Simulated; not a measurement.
# Bands by layer and vacuum level of bilayer SnO, part 4 of 4

Wanted: the bands by layer, the work function or ionisation potential, and valence spectra of bilayer SnO.

DFT, PBEsol, plane-wave PAW, default files, scalar-relativistic (the session's first sound run).

So far, gap on the k-mesh (eV): step 2 (relaxing the atoms, PBEsol) 1.96; step 3 (bands by layer, PBEsol) 1.81; step 4 (with spin–orbit coupling, PBEsol spin-orbit) 1.73.

## Step 6: Spin texture

This step: DFT, PBEsol, plane-wave PAW, default files, with spin-orbit coupling.

System of this step: SnO. The cell holds 8 atoms: 4 Sn and 4 O. Cell: a = 4.222 Å, b = 3.355 Å, c = 23.306 Å, α = 90.0°, β = 90.0°, γ = 90.0°. It derives from SnO. How the cell was made: sheets cut from a layered crystal; 2 sheets. Regions: L1, 1 atom (1 Sn); L2, 1 atom (1 O); L3, 1 atom (1 O); rest, 5 atoms (3 Sn and 2 O). Vacuum lies along c.

With spinors each state has a spin direction, which spin-resolved photoemission measures; a small grid round the zone centre shows its winding.

The input, input.yaml:

```yaml
crystal:
  lattice:
    - [4.22197, 0.0, 0.0]
    - [0.0, 3.355005, 0.0]
    - [0.0, 0.0, 23.3058555691]
  atoms:
    - { symbol: Sn, position: [0.5071901526, 0.0, 0.6699205082] }
    - { symbol: O, position: [0.2421322329, 0.5, 0.6391624937] }
    - { symbol: O, position: [0.7443572848, 0.0, 0.5904412731] }
    - { symbol: Sn, position: [0.0063223297, 0.5, 0.5591075393] }
    - { symbol: Sn, position: [0.5063223297, 0.0, 0.4408924607] }
    - { symbol: O, position: [0.2443572848, 0.5, 0.4095587269] }
    - { symbol: O, position: [0.7421322329, 0.0, 0.3608375063] }
    - { symbol: Sn, position: [0.0071901526, 0.5, 0.3300794918] }
kpoints:
  mp_grid: { grid: [6, 8, 1] }
  band_path:
    path:
      - [-0.268779, -0.2135863, 0.0]
      - [-0.2015842, -0.2135863, 0.0]
      - [-0.1343895, -0.2135863, 0.0]
      - [-0.0671947, -0.2135863, 0.0]
      - [0.0, -0.2135863, 0.0]
      - [0.0671947, -0.2135863, 0.0]
      # [... 73 more points ...]
      - [0.2015842, 0.2135863, 0.0]
      - [0.268779, 0.2135863, 0.0]
    npoints: 1
scf:
  occupations: { method: fermi_dirac, width: 0.02 }
  n_extra_bands: 20
hamiltonian:
  xc: pbesol
  pseudopotentials: { kind: paw_fr }
output:
  forces: true
  write_potential: true
  volumetric_format: []
  fatbands: true
magnetization:
  noncollinear: true
  spin_orbit: true
```

Command:

```bash
> dft run input.yaml --threads 4 --pin off --max-ram 8192MiB --backend cpu --events-out ev --progress --plain --runs-dir out
```

Numbers of over 12 decimals in the logs are rounded to 6 here.

What it wrote:

```text
[...]
Crystal: 8 atoms, lattice volume = 330.121 Å³
Basis set: ecut = 420 eV, 6393 PW (Γ), exchange–correlation on 60×48×320 points (8 copies of the dense FFT grid, shifted against one another)
Bands: 100, of which v1, the nominal top of the filled ones, is band 80 counted from 1 (79 counted from 0)
Symmetry: 4 space group operations + 4 with time reversal
[...]
k-points: 20 of 48 (time reversal used)
Projection manifold: j_resolved (fully-relativistic pseudo-atomic orbitals)
[...]
SCF iter   1: F=—  HF=-26057.310399 eV  |F-HF|=—  |Δ(HF+E_count)|=         —  Δρ=8.33e-2  dr2=2.77e1  dr2_m=0.00e0 (ungated)  ethr=3.10e-3  |M|=0.00e0 ∫|m|=0.00e0 μB  |m|>n=0.0e0 m-floor=0.0e0 τ_xc=0.0e0  β_m=0.30  ⟨swp⟩=7.0  Hψ=10244  notcnv=0  defer=83
[...]
SCF iter  10: F=-26050.203602 eV  HF=-26050.203602 eV  |F-HF|=3.52e-9  |Δ(HF+E_count)|=   1.39e-7  Δρ=2.33e-6  dr2=1.16e-8  dr2_m=0.00e0 (ungated)  ethr=1.25e-10  |M|=0.00e0 ∫|m|=0.00e0 μB  |m|>n=0.0e0 m-floor=0.0e0 τ_xc=0.0e0  ⟨swp⟩=22.9  Hψ=18381  notcnv=0
SCF 1 converged in 10 iterations: F = -26050.203602 eV  dr2 = 1.16e-8
[...]
SCF converged after 10 iterations
Magnetization: |M| = 0.0000 μB,  M = (+0.0000, +0.0000, +0.0000) μB
Absolute magnetization: 0.0000 μB (∫|m|)
  site 0: m = (+0.0000, +0.0000, +0.0000) μB, |m| = 0.0000 μB  (R = 0.87 Å)
  site 1: m = (+0.0000, +0.0000, +0.0000) μB, |m| = 0.0000 μB  (R = 0.87 Å)
  site 2: m = (+0.0000, +0.0000, +0.0000) μB, |m| = 0.0000 μB  (R = 0.87 Å)
  site 3: m = (+0.0000, +0.0000, +0.0000) μB, |m| = 0.0000 μB  (R = 0.87 Å)
  site 4: m = (+0.0000, +0.0000, +0.0000) μB, |m| = 0.0000 μB  (R = 0.87 Å)
  site 5: m = (+0.0000, +0.0000, +0.0000) μB, |m| = 0.0000 μB  (R = 0.87 Å)
  site 6: m = (+0.0000, +0.0000, +0.0000) μB, |m| = 0.0000 μB  (R = 0.87 Å)
  site 7: m = (+0.0000, +0.0000, +0.0000) μB, |m| = 0.0000 μB  (R = 0.87 Å)
Free energy (F): -26050.203602 eV
[...]
Internal energy: -26050.203602 eV  (E = F + TS)
E sigma→0 (E₀):  -26050.203602 eV
Fermi energy:    1.761346 eV
[...]
--- Forces (eV/Å), atoms counted from 1 ---
  atom   1  Sn    -0.00375798    -0.00000000     0.06341172
  atom   2  O      0.00454212     0.00000000     0.01642951
  atom   3  O      0.00892357    -0.00000000     0.01425697
  atom   4  Sn    -0.00971229     0.00000000     0.03325711
  atom   5  Sn    -0.00971229     0.00000000    -0.03325711
  atom   6  O      0.00892357    -0.00000000    -0.01425697
  atom   7  O      0.00454212     0.00000000    -0.01642951
  atom   8  Sn    -0.00375798    -0.00000000    -0.06341172
  max |Σ_I F_I| component: 9.16e-6 eV/Å
--- Band table (eV; the first three rows and the last of 20) ---
  k-point 0: bands = [... 76 lower, -0.0865, -0.0865, 0.8398, 0.8398, 3.3183, 3.3183, 4.1276, 4.1276, ... 16 higher]
  k-point 1: bands = [... 76 lower, -0.0552, -0.0529, 0.8721, 0.8754, 3.6954, 3.7032, 4.3954, 4.3968, ... 16 higher]
  k-point 2: bands = [... 76 lower, 0.0253, 0.0303, 0.8784, 0.8824, 3.4968, 3.6100, 4.4515, 4.4791, ... 16 higher]
  k-point 19: bands = [... 76 lower, 0.5205, 0.5205, 0.5506, 0.5506, 2.8397, 2.8397, 2.9355, 2.9355, ... 16 higher]
```

Wall time 6.8 min (4 threads of Arm Neoverse V2, shared host); peak memory 3.5 GiB.

Numbers from this step:

```
free energy                                                         : -26050.2036 eV
Fermi energy                                                        : 1.761 eV
symmetry operations                                                 : 4
gap on the k-mesh                                                   : 1.734 eV
ionisation potential, upper face                                    : 5.019 eV
upper vacuum level less the lowest empty level (Kohn–Sham affinity) : 3.285 eV
ionisation potential, lower face                                    : 5.019 eV
```

Band 79 along the map's middle row and column:

| kx (1/Å) | ky (1/Å) | E (eV) | <σx> | <σy> | <σz> |
| --- | --- | --- | --- | --- | --- |
| 0.00 | -0.40 | 0.01 | 0.00 | 0.00 | 1.00 |
| 0.00 | -0.30 | 0.00 | 0.00 | 0.00 | 1.00 |
| 0.00 | -0.20 | -0.02 | 0.00 | 0.00 | 1.00 |
| 0.00 | -0.10 | -0.04 | 0.00 | 0.00 | 1.00 |
| -0.40 | 0.00 | -0.86 | 0.27 | 0.95 | 0.14 |
| -0.30 | 0.00 | -0.53 | 0.54 | -0.58 | -0.61 |
| -0.20 | 0.00 | -0.26 | 0.62 | 0.70 | -0.34 |
| -0.10 | 0.00 | -0.10 | -0.96 | 0.14 | 0.23 |
| 0.00 | 0.00 | -0.04 | -0.12 | 0.63 | -0.76 |
| 0.10 | 0.00 | -0.10 | -0.12 | 0.59 | -0.79 |
| 0.20 | 0.00 | -0.26 | 0.88 | -0.32 | 0.34 |
| 0.30 | 0.00 | -0.53 | -0.69 | -0.08 | 0.72 |
| 0.40 | 0.00 | -0.86 | -0.73 | 0.24 | -0.63 |
| 0.00 | 0.10 | -0.04 | 0.00 | 0.00 | -1.00 |
| 0.00 | 0.20 | -0.02 | 0.00 | 0.00 | -1.00 |
| 0.00 | 0.30 | 0.00 | 0.00 | 0.00 | -1.00 |
| 0.00 | 0.40 | 0.01 | 0.00 | 0.00 | -1.00 |

Over the map, band 79 has a mean tangential spin of -0.01, a mean radial spin of -0.01 and a mean |σz| of 0.94, mostly out of the plane. Bands are counted by energy, so a crossing mixes characters, and in degenerate pairs only the sum is defined.

## Step 7: Summary of results

```yaml
ionisation_potential: 5.00 eV
electron_affinity_kohn_sham: 3.22 eV
sn_core_shifts_among_the_listed_atoms_from_the_last_listed_one: +0.00 to +0.05 eV
```

In words: The valence top of bilayer SnO lies 5.00 eV below the vacuum and the lowest empty level 3.22 eV without spin–orbit coupling (5.00 and 3.31 eV with it). The gap on the path is indirect, between two points on the line from Γ to Y; with spin–orbit coupling it is indirect, between two points on the line from Γ to Y, 1.69 eV. Core shifts: Sn +0.00 to +0.05 eV. At 21.2 eV the valence spectrum has its highest listed peaks within 10.8 eV at 1.0 eV (O 2p), 1.6 eV (O 2p), 2.7 eV (O 2p), 4.2 eV (O 2p) and 7.4 eV (O 2p). At 1486.7 eV the valence spectrum has its highest listed peaks within 13 eV at 0.9 eV (Sn 5s), 2.7 eV (mixed, O 2p leading), 4.3 eV (mixed, Sn 5p leading) and 7.4 eV (Sn 5s), and the deeper Sn 4d line at 20.5 eV is higher still (without the spin–orbit splitting that a measurement shows). The shell named is the one with most of the intensity, cross sections included, not always the one with most states there. In the main run, from 1486.7 eV towards hard X-rays the Sn 5s share grows by 10 points, as its cross section falls more slowly with photon energy than those of the shells it gains on. With spin-orbit coupling on, the ionisation potential stays within 0.02 eV. The structure comes from a computed Materials Project entry, not from a measurement. The in-plane lattice is the parent's, not this functional's own, and band edges are sensitive to such strain. Where the k-mesh misses a band edge that the path finds, ionisation potential and affinity are moved to the path's edges (steps: bands and soc). Semilocal functionals put filled localised shells such as Sn 4d too near the top of the filled states. The affinity uses the Kohn–Sham gap, which is too small, so the true affinity is lower and the true ionisation potential usually higher.

[Logs are printed without paths, hosts, clocks, repeated set-up lines and the standing remarks that a program may print on its own settings, such as how far it seeks lower states.]

[Hosts, paths, dates, database ids (printed as entryN), source tags and the programs' standing remarks are cut or masked in the printed files.]

[Maps of the electrostatic potential energy from the program leave out the sawtooth potential of an applied field or a dipole correction, so their vacuum need not be flat; work functions include it.]
